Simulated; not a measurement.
# Bands by layer and vacuum level of bilayer TiSeS

Wanted: the bands by layer, the work function or ionisation potential, and valence spectra of bilayer TiSeS.

Program: an electronic-structure code. Level of theory: DFT, LDA, plane-wave PAW, default files, scalar-relativistic. Results are calculated unless marked as measured.

## Step 1: The structure

It takes space group P3m1 (No. 156, trigonal). Conventional cell: a = 3.488 Å, b = 3.488 Å, c = 6.182 Å, α = 90.00°, β = 90.00°, γ = 120.00°. Nearest to Se lie 3 Ti at 2.57 Å. Nearest to Ti lie 3 S at 2.41 Å and 3 Se at 2.57 Å. Nearest to S lie 3 Ti at 2.41 Å. Farther neighbours and most contacts between anions are not listed.

Coordinates:

```cif
data_structure
_symmetry_space_group_name_H-M 'P3m1'
_symmetry_Int_Tables_number 156
_cell_length_a 3.4883
_cell_length_b 3.4883
_cell_length_c 6.1819
_cell_angle_alpha 90.000
_cell_angle_beta 90.000
_cell_angle_gamma 120.000
_cell_volume 65.14
loop_
_atom_site_label
_atom_site_type_symbol
_atom_site_symmetry_multiplicity
_atom_site_Wyckoff_symbol
_atom_site_fract_x
_atom_site_fract_y
_atom_site_fract_z
_atom_site_occupancy
Se1 Se 1 c 0.66667 0.33333 0.24321 1
Ti1 Ti 1 b 0.33333 0.66667 0.98598 1
S1 S 1 a 0.00000 0.00000 0.77081 1
```

## Step 2: The crystal that the slab is cut from

The crystal itself, as given and without relaxation, is the reference for what the surface changes.

Contents of input.yaml:

```yaml
crystal:
  lattice:
    - [3.4882679803, 0.0, 0.0]
    - [-1.7441339901, 3.0209286861, 0.0]
    - [0.0, 0.0, 6.18189375]
  atoms:
    - { symbol: Se, position: [0.6666666667, 0.3333333333, 0.24321068] }
    - { symbol: Ti, position: [0.3333333333, 0.6666666667, 0.9859768] }
    - { symbol: S, position: [0.0, 0.0, 0.77081351] }
kpoints:
  mp_grid: { grid: [12, 12, 6] }
scf:
  occupations: { method: fermi_dirac, width: 0.05 }
  n_extra_bands: 12
hamiltonian:
  xc: lda
  pseudopotentials: { kind: paw }
output:
  forces: true
  stress: true
  efg: { contact_densities: true }
  dos:
    projected: true
    de: 0.05
    e_range: [-30, 12]
    nscf_kmesh: { grid: [18, 18, 10] }
```

Command:

```console
$ dft run input.yaml --threads 4 --pin off --max-ram 12288MiB --backend cpu --events-out ev --progress --plain --runs-dir out
```

Numbers of over 12 decimals in the logs are rounded to 6 here.

The program printed:

```text
scf.n_extra_bands = 12 over 17 filled bands (N_el = 34.0): the run solves 29 bands
Engine: dft, x86_64-unknown-linux-gnu
Pseudopotentials: kind: paw
Pseudopotential: Se, paw, valence charge 16, recommended cutoff 420 eV (normal), Se.paw
Pseudopotential: Ti, paw, valence charge 12, recommended cutoff 420 eV (normal), Ti.paw
Pseudopotential: S, paw, valence charge 6, recommended cutoff 420 eV (normal), S.paw
Functional definition: SPW92
  exchange = slater_x
  correlation = pw_c
Crystal: 3 atoms, lattice volume = 65.144 Å³
Basis set: ecut = 420 eV, 1287 PW (Γ)
Bands: 29, of which v1, the nominal top of the filled ones, is band 17 counted from 1 (16 counted from 0)
Symmetry: 6 space group operations
Space group: P3m1 (ITA 156), of the structure as read, at distance tolerance 4.0e-5 Å
k-points: 100 of 864 (time reversal used)
Non-local potential: Se, projectors of the file, l = 0: 2, l = 1: 2, l = 2: 3, l = 3: 1
Non-local potential: Ti, projectors of the file, l = 0: 3, l = 1: 2, l = 2: 3, l = 3: 1
Non-local potential: S, projectors of the file, l = 0: 2, l = 1: 2, l = 2: 2
PAW form: soft (Blöchl's): semilocal exchange-correlation on the pseudo side does not see the compensation charge
PAW frozen core: Se, regenerated for the run's functional, and the local potential with it (the file was generated under x = pbe(κ = 0.804, μ = 0.219515), c = pbe(β = 0.066725))
PAW frozen core: Ti, regenerated for the run's functional, and the local potential with it (the file was generated under x = pbe(κ = 0.804, μ = 0.219515), c = pbe(β = 0.066725))
PAW frozen core: S, regenerated for the run's functional, and the local potential with it (the file was generated under x = pbe(κ = 0.804, μ = 0.219515), c = pbe(β = 0.066725))
PAW one-centre angular grid: Se, 590 points (default); XC on 64 Gauss nodes
PAW one-centre angular grid: Ti, 590 points (default); XC on 64 Gauss nodes
PAW one-centre angular grid: S, 110 points (default); XC on 64 Gauss nodes
Initial density: superposition of atomic densities (neutral atoms: chi_scale 0, normalization atom), corrected by the library's trained network
Initial wavefunctions: pseudopotential atomic-orbital guess
Functional: x = slater, c = lda
SCF iter   1: F=—  HF=-8706.797790 eV  |F-HF|=—  |Δ(HF+E_count)|=         —  Δρ=6.17e-3  dr2=3.93e-2  ethr=1.77e-3  ⟨swp⟩=5.2  Hψ=13241  notcnv=0  defer=38
preconditioner: auto → LDOS  [metal: Δε(μ)=0.051 eV  Ē_g=11.356 eV  σ=0.050 eV  W_gap=0.25  n_scr=22 (ndim 8)  ℏωp=18.4 eV  f_vac=0.060  D(μ)=0.44/eV (n_scr^D=2)  β→1.0]
SCF iter   2: F=—  HF=-8706.808116 eV  |F-HF|=—  |Δ(HF+E_count)|=   1.03e-2  Δρ=6.33e-3  dr2=8.85e-2  ethr=1.16e-4  ⟨swp⟩=2.4  Hψ=5139  notcnv=0  defer=380
SCF iter   3: F=—  HF=-8706.791088 eV  |F-HF|=—  |Δ(HF+E_count)|=   1.70e-2  Δρ=1.43e-3  dr2=4.36e-3  ethr=1.16e-4  ⟨swp⟩=2.1  Hψ=3993  notcnv=0  defer=380
SCF iter   4: F=—  HF=-8706.790408 eV  |F-HF|=—  |Δ(HF+E_count)|=   6.80e-4  Δρ=1.11e-3  dr2=2.16e-3  ethr=1.28e-5  ⟨swp⟩=2.0  Hψ=3879  notcnv=0  defer=376
SCF iter   5: F=—  HF=-8706.790150 eV  |F-HF|=—  |Δ(HF+E_count)|=   2.58e-4  Δρ=1.11e-4  dr2=9.45e-6  ethr=6.37e-6  ⟨swp⟩=1.0  Hψ=2516  notcnv=0  defer=376
SCF iter   6: F=—  HF=-8706.790147 eV  |F-HF|=—  |Δ(HF+E_count)|=   2.79e-6  Δρ=3.03e-5  dr2=7.37e-7  ethr=2.78e-8  ⟨swp⟩=2.6  Hψ=4368  notcnv=0  defer=376
SCF iter   7: F=-8706.790147 eV  HF=-8706.790147 eV  |F-HF|=4.65e-8  |Δ(HF+E_count)|=   6.26e-8  Δρ=1.15e-5  dr2=7.76e-8  ethr=2.94e-10  ⟨swp⟩=8.8  Hψ=14057  notcnv=0
SCF 1 converged in 7 iterations: F = -8706.790147 eV  dr2 = 7.76e-8
  greatest PAW one-centre occupation: 1.000 electrons in one spin orbital (limit 2), on the Se atom at site 0 (counted from 0), in its partial waves of l = 2
NSCF: frozen V_eff on 330 k-points
SCF converged after 7 iterations
Free energy (F): -8706.790147 eV
Harris-Foulkes:  -8706.790147 eV  (|F-HF|=4.65e-8)
Internal energy: -8706.786094 eV  (E = F + TS)
E sigma→0 (E₀):  -8706.788121 eV
Entropy (-TS):   -0.004053 eV (-1.351 meV/atom)
Fermi energy:    7.637988 eV
--- Per-component energies (eV) ---
  E_band       = -611.748978
  E_kinetic    = 497.106127
  E_local      = -4294.548234  (includes V_loc(G=0)·N_el)
  E_nonlocal   = -549.576840
  E_hartree    = 2002.582427
  E_xc         = -296.812003
  E_vxc        = -308.231322  (∫ρ·V_xc dr)
  E_paw        = -3393.497524  (= ΣΔE_a)
  E_vpaw       = 38.330286  (= ΣTr[D̂ρ^β])
  E_aug_tail   = -0.000508  (compensation charges beyond the density's cutoff)
  E_ewald      = -2674.736048
  E_core_change = 2.696510  (= ΣΔE_core)
  E_smearing   = -0.004053  (= −TS)
  E_closure    = -0.000000  (closes the sum)
  Σ components = -8706.790147   (vs F -8706.790147, Δ=0.00e0)
--- Forces (eV/Å), atoms counted from 1 ---
  atom   1  Se    -0.00000000     0.00000000    -0.16684634
  atom   2  Ti    -0.00000000    -0.00000000    -0.16638199
  atom   3  S      0.00000000    -0.00000000     0.33326379
  max |Σ_I F_I| component: 3.55e-5 eV/Å
--- Stress (GPa, compression-positive) ---
       -5.842628       0.000000      -0.000000
        0.000000      -5.842628      -0.000000
       -0.000000      -0.000000      -3.765681
  P = ⅓ Tr σ = -5.1503 GPa (-51.503 kbar)
--- PAW observables at the nuclei: V_zz in 10²¹ V/m², potentials from the cell's mean, atoms counted from 1 ---
  atom   1  Se V_zz =    -8.210948   η = 0.0000   by run symmetry: allowed
            electrostatic potential = -4709.647027 V   contact ρ = 261631.434688 e/Å³
  atom   2  Ti V_zz =    -2.089723   η = 0.0000   by run symmetry: allowed
            electrostatic potential = -2524.859296 V   contact ρ = 56419.839186 e/Å³
  atom   3  S  V_zz =    -0.357919   η = 0.0000   by run symmetry: allowed
            electrostatic potential = -1633.777206 V   contact ρ = 19605.906486 e/Å³
--- Band table (eV; the first three rows and the last of 100) ---
  k-point 0: bands = [... 13 lower, 4.9219, 7.2261, 8.0072, 8.0072, 8.0436, 8.0436, 8.5228, 11.1694, ... 8 higher]
  k-point 1: bands = [... 13 lower, 4.9265, 6.7472, 7.9848, 7.9848, 8.0409, 8.0409, 8.6967, 11.2101, ... 8 higher]
  k-point 2: bands = [... 13 lower, 4.9359, 5.8836, 7.9409, 7.9409, 8.0355, 8.0355, 8.8728, 11.2915, ... 8 higher]
  k-point 99: bands = [... 13 lower, 3.7244, 4.7674, 5.4707, 5.4861, 8.6370, 8.9244, 9.0191, 10.7804, ... 8 higher]
```

Run time: 7.8 s. Hardware: 4 threads of Intel Xeon 6975P-C (Granite Rapids), shared host; peak memory 0.66 GiB; 26 s of CPU time.

In the SCF lines HF is the Harris–Foulkes energy and dr2 the Hartree energy of the density residual, in eV; the loop may stop once dr2 is under the threshold and the program's other checks hold. Hψ counts applications of the Hamiltonian.

Numbers from this step:

```yaml
free_energy: -8706.7901 eV
energy_at_zero_smearing: -8706.7881 eV
smearing_term_ts: 0.004053 eV
fermi_energy: 7.638 eV
symmetry_operations: 6
pressure: -5.150 GPa
zero_of_energy: Fermi level
share_of_occupied_states_in_no_projected_shell: 0.0089 of the occupied states in the window
dos_at_the_fermi_level: 0.4127 states/eV/cell
```

This run's widths, added to any smearing of the DOS itself: Gaussian 0.6 eV, Lorentzian 0.05 eV plus 0.05 an eV of depth. Table of intensity by binding energy, zero at the Fermi level; values in % of the maximum within 13 eV:

| binding energy (eV) | 21.2 eV | 60 eV | 250 eV | 1486.7 eV | 8047.8 eV |
| --- | --- | --- | --- | --- | --- |
| -1 | 0.713 | 0.591 | 0.694 | 0.711 | 0.366 |
| 0 | 6.95 | 6.30 | 5.96 | 5.21 | 2.29 |
| 1 | 47.0 | 31.8 | 38.3 | 43.6 | 19.8 |
| 2 | 62.3 | 44.8 | 52.9 | 57.3 | 26.2 |
| 3 | 83.4 | 82.1 | 84.3 | 58.8 | 21.8 |
| 4 | 57.4 | 42.9 | 56.4 | 54.8 | 24.0 |
| 5 | 21.7 | 17.9 | 22.7 | 20.1 | 8.73 |
| 6 | 2.04 | 1.76 | 2.27 | 2.28 | 1.23 |
| 7 | 0.753 | 0.761 | 1.06 | 1.31 | 0.931 |
| 8 | 0.421 | 0.565 | 0.888 | 1.35 | 1.15 |
| 9 | 0.274 | 0.600 | 1.07 | 1.92 | 1.79 |
| 10 | 0.193 | 0.950 | 1.88 | 3.68 | 3.59 |
| 11 | 0.144 | 2.89 | 5.96 | 12.1 | 12.0 |
| 12 | - | 20.5 | 42.6 | 87.4 | 86.9 |
| 13 | - | 9.05 | 21.5 | 47.0 | 48.5 |
| 14 | - | 1.99 | 4.89 | 10.8 | 11.2 |
| 15 | - | 0.658 | 1.48 | 3.14 | 3.19 |

The spectra weight each projected shell by its atomic cross section (Dirac–Hartree–Slater) and angular factor, for unpolarised light with the analyser at 45° from the beam. Broadening, on top of any smearing of the DOS itself: a Gaussian of 0.6 eV and a Lorentzian of 0.05 eV plus 0.05 times the binding energy (full widths), Fermi edge at 20 K. Curves are cut 10 eV under the photon energy, above any shell that the free atom's threshold puts out of reach, or at the lower edge of the window: 11.1 eV at 21.2 eV, 15.2 eV at 60 eV, 15.2 eV at 250 eV, 15.2 eV at 1486.7 eV and 15.2 eV at 8047.8 eV. Dipole terms alone, which is rough above 3 keV; no background, satellites or final-state effects.

How the area divides among the shells (%):

| shell | 21.2 eV | 60 eV | 250 eV | 1486.7 eV | 8047.8 eV |
| --- | --- | --- | --- | --- | --- |
| Se 4s | 0.0 | 2.9 | 9.0 | 22.9 | 45.8 |
| Se 4p | 40.3 | 4.5 | 16.1 | 36.9 | 28.4 |
| Ti 4s | 0.1 | 0.4 | 0.8 | 1.5 | 2.1 |
| Ti 3d | 37.8 | 69.3 | 30.1 | 3.5 | 0.2 |
| S 3s | 0.0 | 6.1 | 12.9 | 20.0 | 19.9 |
| S 3p | 21.8 | 16.7 | 30.9 | 15.0 | 3.6 |

Cross sections used, in Mb an electron:

| shell | 21.2 eV | 60 eV | 250 eV | 1486.7 eV | 8047.8 eV |
| --- | --- | --- | --- | --- | --- |
| Se 4s | - | 0.091 | 0.020 | 0.0011 | 3.3e-5 |
| Se 4p | 2.0 | 0.044 | 0.014 | 6.9e-4 | 7.5e-6 |
| Ti 4s | 0.081 | 0.043 | 0.0059 | 2.3e-4 | 4.7e-6 |
| Ti 3d | 2.5 | 1.2 | 0.039 | 9.2e-5 | 7.8e-8 |
| S 3s | - | 0.19 | 0.029 | 9.8e-4 | 1.5e-5 |
| S 3p | 1.1 | 0.18 | 0.026 | 2.5e-4 | 8.4e-7 |

At this lattice the functional leaves a pressure of -5.2 GPa, which narrows the bands against the functional's own equilibrium. At the Fermi level the DOS is 0.41 states/eV a cell, and on the broadened curves Ti 3d holds 62 % of the total there.

[end of part 1 of 3]

[Logs are printed without paths, hosts, clocks, repeated set-up lines and the standing remarks that a program may print on its own settings, such as how far it seeks lower states.]

[Hosts, paths, dates, database ids (printed as entryN), source tags and the programs' standing remarks are cut or masked in the printed files.]

[Maps of the electrostatic potential energy from the program leave out the sawtooth potential of an applied field or a dipole correction, so their vacuum need not be flat; work functions include it.]
